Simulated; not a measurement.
## SiC (P6_3mc): Te_C, q = −1

One charge state (−1) of a substitutional impurity in SiC (P6_3mc), run in a cell of 108 host atoms with 1 C taken out and 1 Te put in.

Method: plane-wave PAW DFT, r2SCAN; relaxation and single points of a defect supercell at fixed charge in a uniform background.

## Step 1: Set-up

The cell holds 108 atoms: 54 Si, 53 C and 1 Te. Cell: a = 9.236 Å, b = 9.236 Å, c = 15.108 Å, α = 90.0°, β = 90.0°, γ = 120.0°. It derives from SiC (space group P6_3mc). Nearest the centre at fractional (0.667, 0.667, 0.374): Te104 at 0.00 Å, Si62 at 1.88 Å, Si98 at 1.88 Å, Si50 at 1.88 Å, Si101 at 1.89 Å, C70 at 3.08 Å, C106 at 3.08 Å, C58 at 3.08 Å. The cell carries charge −1.

Known beforehand: the electronic dielectric constant, (7.09, 7.09, 7.35), and the static one, (10.43, 10.43, 10.95), computed on the host (DFPT, PBEsol, on the r2SCAN cell), and a cell off the functional's own equilibrium shifts the ionic part.

The cell's shortest repeat is 9.2 Å.

The run is spin-polarised, with the moment locked to 1 μB.

## Step 2: Geometry, r2SCAN

Each atom starts 0.05 Å or so off its site in a random direction: a symmetric start keeps its symmetry, and would miss off-centre moves and Jahn–Teller distortions. Forces are taken at one point at (¼, ¼, ¼). The cell holds 1 electron more than the neutral one, with a uniform background that keeps it neutral on the whole. The electron count is odd, so at least one spin is unpaired; this run locks the moment at 1 μB.

The input, qm1_M1.relax/input.yaml:

```yaml
crystal:
  lattice:
    - [9.23599493, 0.0, 0.0]
    - [-4.61799746, 7.99860624, 0.0]
    - [0.0, 0.0, 15.1078644]
  atoms:
    - { symbol: Si, position: [0.11111111, 0.22222222, 0.8329854] }
    - { symbol: Si, position: [0.22222222, 0.11111111, 0.3329854] }
[... 2 atom lines left out ...]
    - { symbol: Si, position: [0.0, 0.0, 0.49972248] }
[... 2 atom lines left out ...]
    - { symbol: C, position: [0.0, 0.0, 0.37436694] }
[... 5 atom lines left out ...]
    - { symbol: Si, position: [0.22222222, 0.44444444, 0.3329854] }
[... 7 atom lines left out ...]
    - { symbol: C, position: [0.22222222, 0.44444444, 0.20799668] }
    - { symbol: C, position: [0.22222222, 0.44444444, 0.54152848] }
[... 2 atom lines left out ...]
    - { symbol: Si, position: [0.22222222, 0.77777778, 0.3329854] }
[... 1 atom line left out ...]
    - { symbol: Si, position: [0.11111111, 0.88888889, 0.16650102] }
    - { symbol: Si, position: [0.0, 0.66666667, 0.49972248] }
[... 2 atom lines left out ...]
    - { symbol: C, position: [0.0, 0.66666667, 0.37436694] }
[... 1 atom line left out ...]
    - { symbol: C, position: [0.22222222, 0.77777778, 0.20799668] }
[... 3 atom lines left out ...]
    - { symbol: Si, position: [0.55555556, 0.11111111, 0.3329854] }
[... 1 atom line left out ...]
    - { symbol: Si, position: [0.44444444, 0.22222222, 0.16650102] }
[... 9 atom lines left out ...]
    - { symbol: Si, position: [0.55555556, 0.44444444, 0.3329854] }
    - { symbol: Si, position: [0.55555556, 0.44444444, 0.66650102] }
    - { symbol: Si, position: [0.44444444, 0.55555556, 0.16650102] }
    - { symbol: Si, position: [0.33333333, 0.33333333, 0.49972248] }
[... 2 atom lines left out ...]
    - { symbol: C, position: [0.33333333, 0.33333333, 0.37436694] }
[... 1 atom line left out ...]
    - { symbol: C, position: [0.55555556, 0.44444444, 0.20799668] }
    - { symbol: C, position: [0.55555556, 0.44444444, 0.54152848] }
[... 2 atom lines left out ...]
    - { symbol: Si, position: [0.55555556, 0.77777778, 0.3329854] }
    - { symbol: Si, position: [0.55555556, 0.77777778, 0.66650102] }
    - { symbol: Si, position: [0.44444444, 0.88888889, 0.16650102] }
    - { symbol: Si, position: [0.33333333, 0.66666667, 0.49972248] }
[... 2 atom lines left out ...]
    - { symbol: C, position: [0.33333333, 0.66666667, 0.37436694] }
[... 1 atom line left out ...]
    - { symbol: C, position: [0.55555556, 0.77777778, 0.20799668] }
    - { symbol: C, position: [0.55555556, 0.77777778, 0.54152848] }
[... 2 atom lines left out ...]
    - { symbol: Si, position: [0.88888889, 0.11111111, 0.3329854] }
[... 2 atom lines left out ...]
    - { symbol: Si, position: [0.66666667, 0.0, 0.49972248] }
[... 2 atom lines left out ...]
    - { symbol: C, position: [0.66666667, 0.0, 0.37436694] }
[... 1 atom line left out ...]
    - { symbol: C, position: [0.88888889, 0.11111111, 0.20799668] }
    - { symbol: C, position: [0.88888889, 0.11111111, 0.54152848] }
[... 2 atom lines left out ...]
    - { symbol: Si, position: [0.88888889, 0.44444444, 0.3329854] }
[... 1 atom line left out ...]
    - { symbol: Si, position: [0.77777778, 0.55555556, 0.16650102] }
    - { symbol: Si, position: [0.66666667, 0.33333333, 0.49972248] }
[... 2 atom lines left out ...]
    - { symbol: C, position: [0.66666667, 0.33333333, 0.37436694] }
[... 1 atom line left out ...]
    - { symbol: C, position: [0.88888889, 0.44444444, 0.20799668] }
    - { symbol: C, position: [0.88888889, 0.44444444, 0.54152848] }
[... 2 atom lines left out ...]
    - { symbol: Si, position: [0.88888889, 0.77777778, 0.3329854] }
    - { symbol: Si, position: [0.88888889, 0.77777778, 0.66650102] }
    - { symbol: Si, position: [0.77777778, 0.88888889, 0.16650102] }
    - { symbol: Si, position: [0.66666667, 0.66666667, 0.49972248] }
[... 2 atom lines left out ...]
    - { symbol: Te, position: [0.66666667, 0.66666667, 0.37436694] }
[... 1 atom line left out ...]
    - { symbol: C, position: [0.88888889, 0.77777778, 0.20799668] }
    - { symbol: C, position: [0.88888889, 0.77777778, 0.54152848] }
    - { symbol: C, position: [0.77777778, 0.88888889, 0.04152848] }
  host:
    repeats: [3, 3, 1]
    atoms:
      - { symbol: Si, position: [0.33333333, 0.66666667, 0.8329854] }
      - { symbol: Si, position: [0.66666667, 0.33333333, 0.3329854] }
      # ... 10 more atoms of the perfect host
total_charge: -1
basis:
  ecutwfc: 500
  xc_grid: 2
hamiltonian:
  xc: r2scan
  pseudopotentials: { kind: paw, paw: { folder: soft_1 } }
kpoints:
  mp_grid: { grid: [1, 1, 1], shift: [0.25, 0.25, 0.25] }
magnetization:
  spin_polarized: true
  initial_magnetization: 1
  spin_locking: { lock_magnetization: hard }
scf:
  occupations: { method: fixed }
  max_iter: 80
output:
  forces: true
  charged_corrections:
    epsilon: [7.09, 7.09, 7.35]
    static_epsilon: [10.43, 10.43, 10.95]
    defect_position: [0.666667, 0.666667, 0.374367]
relax:
  f_tol: 0.02
  max_steps: 80
  random_displacement: { amplitude: 0.05, seed: 3868 }
checkpoint:
  write: "../qm1_M1.relax.run"
  compress: false
  write_wavefunctions: true
  write_every: 100000
```

The run is started by

```sh
$ dft run input.yaml --threads 4 --pin off --max-ram 15073MiB --backend cpu --events-out ev --progress --plain --runs-dir out
```

Numbers of over 12 decimals in the logs are rounded to 6 here.

Log:

```text
[... repeated set-up lines and file paths are left out, and long positions are rounded to six places ...]
Warning: This run holds its total moment fixed (magnetization.spin_locking.lock_magnetization: hard) and mixes its density by anderson or broyden (scf.mixing.algorithm, typed or taken by auto). [...]
Engine: dft, aarch64-unknown-linux-gnu
Pseudopotentials: kind: paw
Pseudopotential: Si, paw, valence charge 4, recommended cutoff 500 eV (meta_gga), soft_1/Si.paw
Pseudopotential: C, paw, valence charge 4, recommended cutoff 500 eV (meta_gga), soft_1/C.paw
Pseudopotential: Te, paw, valence charge 16, recommended cutoff 500 eV (meta_gga), soft_1/Te.paw
Functional definition: r2SCAN
  parameter k0 = 0.174
  parameter k1 = 0.065
  parameter a1 = 4.9479
  exchange = r2scan_x(k0 = k0, k1 = k1, a1 = a1)
  correlation = r2scan_c
Crystal: 108 atoms, lattice volume = 1116.095 Å³
Basis set: ecut = 500 eV, 28399 PW (Γ), exchange–correlation on 144×144×240 points (8 copies of the dense FFT grid, shifted against one another)
Bands: 331, of which v1, the nominal top of the filled ones, is band 223 counted from 1 (222 counted from 0)
Symmetry: 1 space group operations
k-points: 1
Non-local potential: Si, projectors of the file, l = 0: 2, l = 1: 2, l = 2: 1
Non-local potential: C, projectors of the file, l = 0: 2, l = 1: 2, l = 2: 1
Non-local potential: Te, projectors of the file, l = 0: 2, l = 1: 2, l = 2: 2, l = 3: 1
PAW form: soft (Blöchl's): semilocal exchange-correlation on the pseudo side does not see the compensation charge
PAW frozen core: Si, regenerated for the run's functional (the file was generated under x = pbe(κ = 0.804, μ = 0.219515), c = pbe(β = 0.066725))
PAW frozen core: C, regenerated for the run's functional (the file was generated under x = pbe(κ = 0.804, μ = 0.219515), c = pbe(β = 0.066725))
PAW frozen core: Te, regenerated for the run's functional (the file was generated under x = pbe(κ = 0.804, μ = 0.219515), c = pbe(β = 0.066725))
PAW one-centre angular grid: Si, 302 points (default); XC on 160 Gauss nodes
PAW one-centre angular grid: C, 302 points (default); XC on 219 of its mesh's 2255 points in the sphere
PAW one-centre angular grid: Te, 590 points (default); XC on 160 Gauss nodes
Initial density: superposition of atomic densities (chi_scale 0.1, normalization cell)
Starting moments: Σ|m| = 1 μB on 108 of 108 sites
Initial wavefunctions: pseudopotential atomic-orbital guess
Functional: x = r2scan, c = r2scan; τ floored in thin density (d = 2e-4 eV/Å³)
SCF iter   1: F=—  HF=-54910.906031 eV  |F-HF|=—  |Δ(HF+E_count)|=         —  Δρ=7.12e-2 (↑7.06e-2 ↓7.12e-2)  dr2=2.83e2  dr2_τ=7.36e0  dr2_m=3.46e-3  M=1.000 μB ∫|m|=1.001 μB  β_m=1.20  ethr=3.10e-3  ⟨swp⟩=5.0  Hψ=2252  notcnv=0  defer=210
preconditioner: auto → Resta (q_TF=auto, 2.341 Å⁻¹)  ε∞=3.8  [insulator: Δε(μ)=0.152 eV  Ē_g=13.758 eV  n_scr=244 (ndim 8)  ℏωp=23.2 eV  f_vac=0.000  ε∞_Penn≈3.8]
spin=Collinear: Resta preconditioning applied to the charge; magnetization (m = ρ↑ − ρ↓) channel mixes plain (no charge-response kernel on spin).
SCF iter   2: F=—  HF=-54856.146533 eV  |F-HF|=—  |Δ(HF+E_count)|=    5.48e1  Δρ=4.13e-2 (↑4.12e-2 ↓4.13e-2)  dr2=9.13e1  dr2_τ=3.80e-1  dr2_m=1.08e-3  M=1.000 μB ∫|m|=1.098 μB  β_m=1.20  ethr=3.10e-3  ⟨swp⟩=3.0  Hψ=1127  notcnv=0  defer=210  κ⁻¹=1.0e0(r=1)
SCF iter   3: F=—  HF=-54839.183106 eV  |F-HF|=—  |Δ(HF+E_count)|=    1.70e1  Δρ=1.58e-2 (↑1.58e-2 ↓1.58e-2)  dr2=8.03e0  dr2_τ=3.38e-2  dr2_m=8.25e-4  M=1.000 μB ∫|m|=1.181 μB  β_m=1.20  ethr=3.10e-3  ⟨swp⟩=4.0  Hψ=1126  notcnv=0  defer=213  κ⁻¹=6.1e-2(r=2)
SCF iter   4: F=—  HF=-54839.853668 eV  |F-HF|=—  |Δ(HF+E_count)|=   6.71e-1  Δρ=1.04e-2 (↑1.04e-2 ↓1.04e-2)  dr2=2.85e0  dr2_τ=1.44e-2  dr2_m=8.21e-5  M=1.000 μB ∫|m|=1.178 μB  β_m=1.20  ethr=1.80e-3  ⟨swp⟩=3.0  Hψ=1023  notcnv=0  defer=213  κ⁻¹=4.9e-3(r=3)
SCF iter   5: F=—  HF=-54840.327994 eV  |F-HF|=—  |Δ(HF+E_count)|=   4.74e-1  Δρ=2.05e-3 (↑2.02e-3 ↓2.05e-3)  dr2=2.43e-1  dr2_τ=1.00e-3  dr2_m=5.56e-4  M=1.000 μB ∫|m|=1.186 μB  β_m=1.20  ethr=6.39e-4  ⟨swp⟩=4.5  Hψ=909  notcnv=0  defer=213  κ⁻¹=1.9e-4(r=4)
SCF iter   6: F=—  HF=-54840.335463 eV  |F-HF|=—  |Δ(HF+E_count)|=   7.47e-3  Δρ=9.14e-4 (↑9.14e-4 ↓8.31e-4)  dr2=4.71e-2  dr2_τ=4.30e-4  dr2_m=5.37e-4  M=1.000 μB ∫|m|=1.181 μB  β_m=1.20  ethr=5.46e-5  ⟨swp⟩=5.0  Hψ=908  notcnv=0  defer=213  κ⁻¹=9.0e-5(r=5)
SCF iter   7: F=—  HF=-54840.341493 eV  |F-HF|=—  |Δ(HF+E_count)|=   6.03e-3  Δρ=5.29e-4 (↑5.29e-4 ↓5.24e-4)  dr2=7.20e-3  dr2_τ=6.00e-5  dr2_m=1.18e-5  M=1.000 μB ∫|m|=1.177 μB  β_m=1.20  ethr=1.06e-5  ⟨swp⟩=4.5  Hψ=903  notcnv=0  defer=213  κ⁻¹=4.8e-5(r=6)
SCF iter   8: F=—  HF=-54840.342382 eV  |F-HF|=—  |Δ(HF+E_count)|=   8.89e-4  Δρ=3.32e-4 (↑3.32e-4 ↓3.32e-4)  dr2=2.88e-3  dr2_τ=1.78e-5  dr2_m=3.13e-6  M=1.000 μB ∫|m|=1.177 μB  β_m=1.20  ethr=1.62e-6  ⟨swp⟩=2.0  Hψ=1053  notcnv=0  defer=213  κ⁻¹=8.2e-6(r=7)
SCF iter   9: F=—  HF=-54840.343580 eV  |F-HF|=—  |Δ(HF+E_count)|=   1.20e-3  Δρ=8.33e-5 (↑8.33e-5 ↓8.29e-5)  dr2=4.98e-4  dr2_τ=1.98e-6  dr2_m=7.17e-7  M=1.000 μB ∫|m|=1.178 μB  β_m=1.20  ethr=6.47e-7  ⟨swp⟩=2.0  Hψ=893  notcnv=0  defer=213  κ⁻¹=3.7e-7(r=8)
SCF iter  10: F=—  HF=-54840.343615 eV  |F-HF|=—  |Δ(HF+E_count)|=   3.48e-5  Δρ=2.57e-5 (↑2.57e-5 ↓2.54e-5)  dr2=4.04e-5  dr2_τ=1.73e-7  dr2_m=9.57e-7  M=1.000 μB ∫|m|=1.178 μB  β_m=1.20  ethr=1.12e-7  ⟨swp⟩=2.5  Hψ=891  notcnv=0  defer=213  κ⁻¹=2.0e-7(r=8)
SCF iter  11: F=-54840.343611 eV  HF=-54840.343614 eV  |F-HF|=3.04e-6  |Δ(HF+E_count)|=   6.00e-7  Δρ=1.31e-5 (↑1.30e-5 ↓1.31e-5)  dr2=5.01e-6  dr2_τ=2.92e-8  dr2_m=4.23e-8  M=1.000 μB ∫|m|=1.178 μB  ethr=2.25e-9  ⟨swp⟩=5.0  Hψ=2319  notcnv=0
SCF 1 converged in 11 iterations: F = -54840.343611 eV  dr2 = 5.01e-6
  greatest PAW one-centre occupation: 0.999 electrons in one spin orbital (limit 2), on the Te atom at site 103 (counted from 0), in its partial waves of l = 2
relax step   1: F+E_penalty+E_count = -54840.34361127 eV  Δ(F+E_penalty+E_count) = +0.000e0 eV  max|allowed force component| = 1.997e1 eV/Å  Δτ_max = 0.0000 Å  (11 SCF iters, dr2 threshold 1.00e-5 eV, accepted)
[... the SCF cycles and remarks between the steps are left out from here to the last step ...]
relax step   2: F+E_penalty+E_count = -54852.10851371 eV  Δ(F+E_penalty+E_count) = -1.176e1 eV  max|allowed force component| = 7.981e0 eV/Å  Δτ_max = 0.1998 Å  (8 SCF iters, dr2 threshold 1.00e-4 eV, accepted)
[...]
SCF iter   3: F=—  HF=-54858.246335 eV  |F-HF|=—  |Δ(HF+E_count)|=   7.32e-5  Δρ=3.52e-5 (↑3.20e-5 ↓3.52e-5)  dr2=5.27e-5  dr2_τ=8.59e-8  dr2_m=7.24e-7  M=1.000 μB ∫|m|=1.814 μB  β_m=1.20  ethr=5.37e-8  ⟨swp⟩=2.0  Hψ=834  notcnv=0  defer=210  κ⁻¹=1.8e-1(r=2)
SCF iter   4: F=—  HF=-54858.245918 eV  |F-HF|=—  |Δ(HF+E_count)|=   4.16e-4  Δρ=1.76e-5 (↑1.75e-5 ↓1.76e-5)  dr2=1.66e-5  dr2_τ=2.35e-8  dr2_m=2.07e-7  M=1.000 μB ∫|m|=1.812 μB  β_m=1.20  ethr=1.18e-8  ⟨swp⟩=3.0  Hψ=839  notcnv=0  defer=208  κ⁻¹=2.4e-2(r=3)
SCF iter   5: F=—  HF=-54858.245919 eV  |F-HF|=—  |Δ(HF+E_count)|=   7.45e-7  Δρ=6.84e-6 (↑6.76e-6 ↓6.84e-6)  dr2=1.57e-6  dr2_τ=7.68e-9  dr2_m=8.27e-8  M=1.000 μB ∫|m|=1.812 μB  β_m=1.20  ethr=3.72e-9  ⟨swp⟩=3.0  Hψ=893  notcnv=0  defer=208  κ⁻¹=4.3e-3(r=4)
SCF iter   6: F=—  HF=-54858.245920 eV  |F-HF|=—  |Δ(HF+E_count)|=   8.33e-7  Δρ=3.96e-6 (↑3.96e-6 ↓3.70e-6)  dr2=5.14e-7  dr2_τ=1.81e-9  dr2_m=2.45e-8  M=1.000 μB ∫|m|=1.812 μB  β_m=1.20  ethr=3.52e-10  ⟨swp⟩=3.0  Hψ=893  notcnv=0  defer=208  κ⁻¹=6.0e-4(r=5)
SCF iter   7: F=—  HF=-54858.245920 eV  |F-HF|=—  |Δ(HF+E_count)|=   4.24e-7  Δρ=1.99e-6 (↑1.99e-6 ↓1.90e-6)  dr2=1.31e-7  dr2_τ=5.08e-10  dr2_m=6.88e-9  M=1.000 μB ∫|m|=1.813 μB  β_m=1.20  ethr=1.15e-10  ⟨swp⟩=3.0  Hψ=893  notcnv=0  defer=208  κ⁻¹=2.8e-4(r=6)
SCF iter   8: F=-54858.245920 eV  HF=-54858.245920 eV  |F-HF|=1.24e-9  |Δ(HF+E_count)|=   1.06e-7  Δρ=7.97e-7 (↑7.97e-7 ↓7.88e-7)  dr2=2.68e-8  dr2_τ=7.40e-11  dr2_m=3.21e-10  M=1.000 μB ∫|m|=1.814 μB  ethr=2.25e-11  ⟨swp⟩=5.0  Hψ=1966  notcnv=0
SCF 10 converged in 8 iterations: F = -54858.245920 eV  dr2 = 2.68e-8
relax step  10: F+E_penalty+E_count = -54858.24592040 eV  Δ(F+E_penalty+E_count) = -2.745e-4 eV  max|allowed force component| = 1.981e-2 eV/Å  Δτ_max = 0.0050 Å  (8 SCF iters, accepted)
NSCF: frozen V_eff on 1 k-points
the band table was solved once a step of the walk had ended and its energy, with any forces and stress, was formed, with the checks that follow a solve (3524 applications of the Hamiltonian). They found nothing against the state; [...]
iter 1 solved again at ethr=6.03e-12 eV; its pass at ethr=3.10e-3 eV (dr2=2.68e-8 eV) is discarded
SCF iter   1: F=—  HF=-54858.245920 eV  |F-HF|=—  |Δ(HF+E_count)|=         —  Δρ=7.98e-7 (↑7.98e-7 ↓7.88e-7)  dr2=2.68e-8  dr2_τ=7.41e-11  dr2_m=3.22e-10  M=1.000 μB ∫|m|=1.814 μB  β_m=1.20  ethr=6.03e-12  ⟨swp⟩=1.0  Hψ=1840  notcnv=0
SCF iter   2: F=-54858.245920 eV  HF=-54858.245920 eV  |F-HF|=2.46e-9  |Δ(HF+E_count)|=   4.39e-9  Δρ=5.83e-7 (↑5.78e-7 ↓5.83e-7)  dr2=1.36e-8  dr2_τ=3.59e-11  dr2_m=3.36e-11  M=1.000 μB ∫|m|=1.814 μB  ethr=6.01e-12  ⟨swp⟩=3.0  Hψ=1119  notcnv=0
SCF 11 converged in 2 iterations: F = -54858.245920 eV  dr2 = 1.36e-8
NSCF: frozen V_eff on 1 k-points
the band table was solved once a step of the walk had ended and its energy, with any forces and stress, was formed, with the checks that follow a solve (2126 applications of the Hamiltonian). They found nothing against the state; [...]
SCF converged after 2 iterations
Stability not checked: this state was not tested for a lower state beside it, because the mixer in use, unlike msr1, does not test its closes by its own steps (another_mixer; see scf.mixing.algorithm and scf.lower_state_search)
Magnetization: 1.0000 μB (223.0000 up, 222.0000 down)
Absolute magnetization: 1.8229 μB (∫|ρ↑−ρ↓|, with the PAW one-centre terms)
Spin contamination: 0.2831 ħ² per cell (⟨S²⟩ above its minimum at these occupations)
Per-site moments (μB) at R_I (Å): [(0.000306913, 0.773750), (0.00136872, 0.774356), (0.00125168, 0.775026), [... 105 left out ...]
Free energy (F): -54858.245920 eV
Harris-Foulkes:  -54858.245920 eV  (|F-HF|=2.46e-9)
Internal energy: -54858.245920 eV  (E = F + TS)
E sigma→0 (E₀):  -54858.245920 eV
Fermi energy:    12.165914 (↑ 12.165914, ↓ 11.955578) eV
--- Per-component energies (eV) ---
  E_band       = 1223.596348
  E_kinetic    = 7354.607182
  E_local      = -6863.923252  (includes V_loc(G=0)·N_el)
  E_nonlocal   = 2435.482584
  E_hartree    = 2677.313868
  E_xc         = -5569.160783
  E_vxc        = -6442.890231  (∫ρ·V_xc dr)
  E_paw        = -38075.553302  (= ΣΔE_a)
  E_vpaw       = -915.785950  (= ΣTr[D̂ρ^β])
  E_aug_tail   = 0.000813  (compensation charges beyond the density's cutoff)
  E_vtau       = 301.478190  (kinetic-family band-sum trace: ∫τ·v_τ [+ j·A + Jᵃ·Aᵃ] dr)
  E_ewald      = -16811.857501
  E_core_change = -5.155530  (= ΣΔE_core)
  E_smearing   = -0.000000  (= −TS)
  E_closure    = 0.000000  (closes the sum)
  E_deformation_potential = -18.381261  (in the stress; not in F)
  Σ components = -54858.245920   (vs F -54858.245920, Δ=0.00e0)
--- Forces (eV/Å), atoms counted from 1 ---
  atom   1  Si     0.00047572    -0.00011789    -0.00052554
  atom   2  Si    -0.00780492    -0.00653603     0.00298129
  [... 47 atoms left out ...]
  atom  50  Si    -0.00367728     0.01981089     0.00743915
  [... 7 atoms left out ...]
  atom  58  C      0.00197214    -0.01123287     0.00564218
  [... 3 atoms left out ...]
  atom  62  Si     0.00535897    -0.00622679     0.00301835
  [... 5 atoms left out ...]
  atom  68  C      0.00248586     0.00356374    -0.00016362
  [... 1 atom left out ...]
  atom  70  C     -0.00014391     0.00051202     0.00570113
  [... 9 atoms left out ...]
  atom  80  C     -0.00445715    -0.00086502    -0.00148332
  [... 17 atoms left out ...]
  atom  98  Si     0.00482199     0.00406851    -0.00523914
  [... 2 atoms left out ...]
  atom 101  Si    -0.00358943     0.00049507    -0.00133009
  [... 2 atoms left out ...]
  atom 104  Te    -0.00805506    -0.00025768     0.00291088
  [... 1 atom left out ...]
  atom 106  C     -0.00213898    -0.00092809    -0.00128632
  [... 2 atoms left out ...]
  max |Σ_I F_I| component: 2.38e-2 eV/Å
--- Charged-cell corrections in eV (Makov–Payne, q = -1.000 e, ε = [10.430, 10.430, 10.950]) ---
  F (periodic)     = -54858.245920  (uncorrected; the corrections below are reported, never added to it)
  E_corr1          = +0.166523  (monopole, q²α_M/2ε̄L, of the cell on which ε is isotropic)
  F Makov-Payne    = -54858.079398  (F + E_corr1; no measured alignment; for a localised charge, not one spread in a band: unchecked)
  no potential alignment in this run, which stands beside a crystal: run the host's input off dft write-host-input, and read the two finished runs by dft place-levels (neither reads a slab, a wire or a sheet, whose cell leaves a vacuum)
--- Band table (eV) ---
  k-point 0 ↑: bands = ["-27.2841", "-27.2577", "-27.2496", "-27.2205", [... 323 left out ...] "18.3710", "18.4033", "18.4341", "18.4557"]
  k-point 0 ↓: bands = ["-27.2818", "-27.2559", "-27.2444", "-27.2158", [... 323 left out ...] "18.3851", "18.4175", "18.4488", "18.4773"]
--- Relaxed structure (10 steps of the walk, 10 accepted, 0 SCFs on fresh bases) ---
  F+E_penalty+E_count = -54858.24592040 eV   max|allowed force component| = 1.981e-2 eV/Å
  atoms:
    - { symbol: Si, position: [0.111443, 0.220952, 0.833272] }
    - { symbol: Si, position: [0.223624, 0.110106, 0.330486] }
    [... 47 atoms left out ...]
    - { symbol: Si, position: [0.522455, 0.383019, 0.319960] }
    [... 7 atoms left out ...]
    - { symbol: C, position: [0.553646, 0.441730, 0.201805] }
    [... 3 atoms left out ...]
    - { symbol: Si, position: [0.522523, 0.810423, 0.319587] }
    [... 5 atoms left out ...]
    - { symbol: C, position: [0.324020, 0.665357, 0.375868] }
    [... 1 atom left out ...]
    - { symbol: C, position: [0.553524, 0.779417, 0.201513] }
    [... 9 atoms left out ...]
    - { symbol: C, position: [0.668061, 0.008898, 0.375980] }
    [... 17 atoms left out ...]
    - { symbol: Si, position: [0.951080, 0.810890, 0.319950] }
    [... 2 atoms left out ...]
    - { symbol: Si, position: [0.665612, 0.667117, 0.524454] }
    [... 2 atoms left out ...]
    - { symbol: Te, position: [0.665677, 0.668420, 0.369231] }
    [... 1 atom left out ...]
    - { symbol: C, position: [0.891495, 0.779243, 0.201770] }
    [... 2 atoms left out ...]
```

Run time: 14 min. Hardware: 4 threads of Arm Neoverse V1, shared host; peak memory 5.4 GiB.

(Continued in part 2 of 2.)

[Logs are printed without paths, hosts, clocks, repeated set-up lines and the standing remarks that a program may print on its own settings, such as how far it seeks lower states.]

[Hosts, paths, dates, database ids (printed as entryN), source tags and the programs' standing remarks are cut or masked in the printed files.]

[A defect's name tells the site on which it was built; relaxed atoms can leave that site.]

[For some hosts the program warned that the k-mesh of the response run may be too coarse for force constants and the static dielectric constant; such warnings are not shown here.]
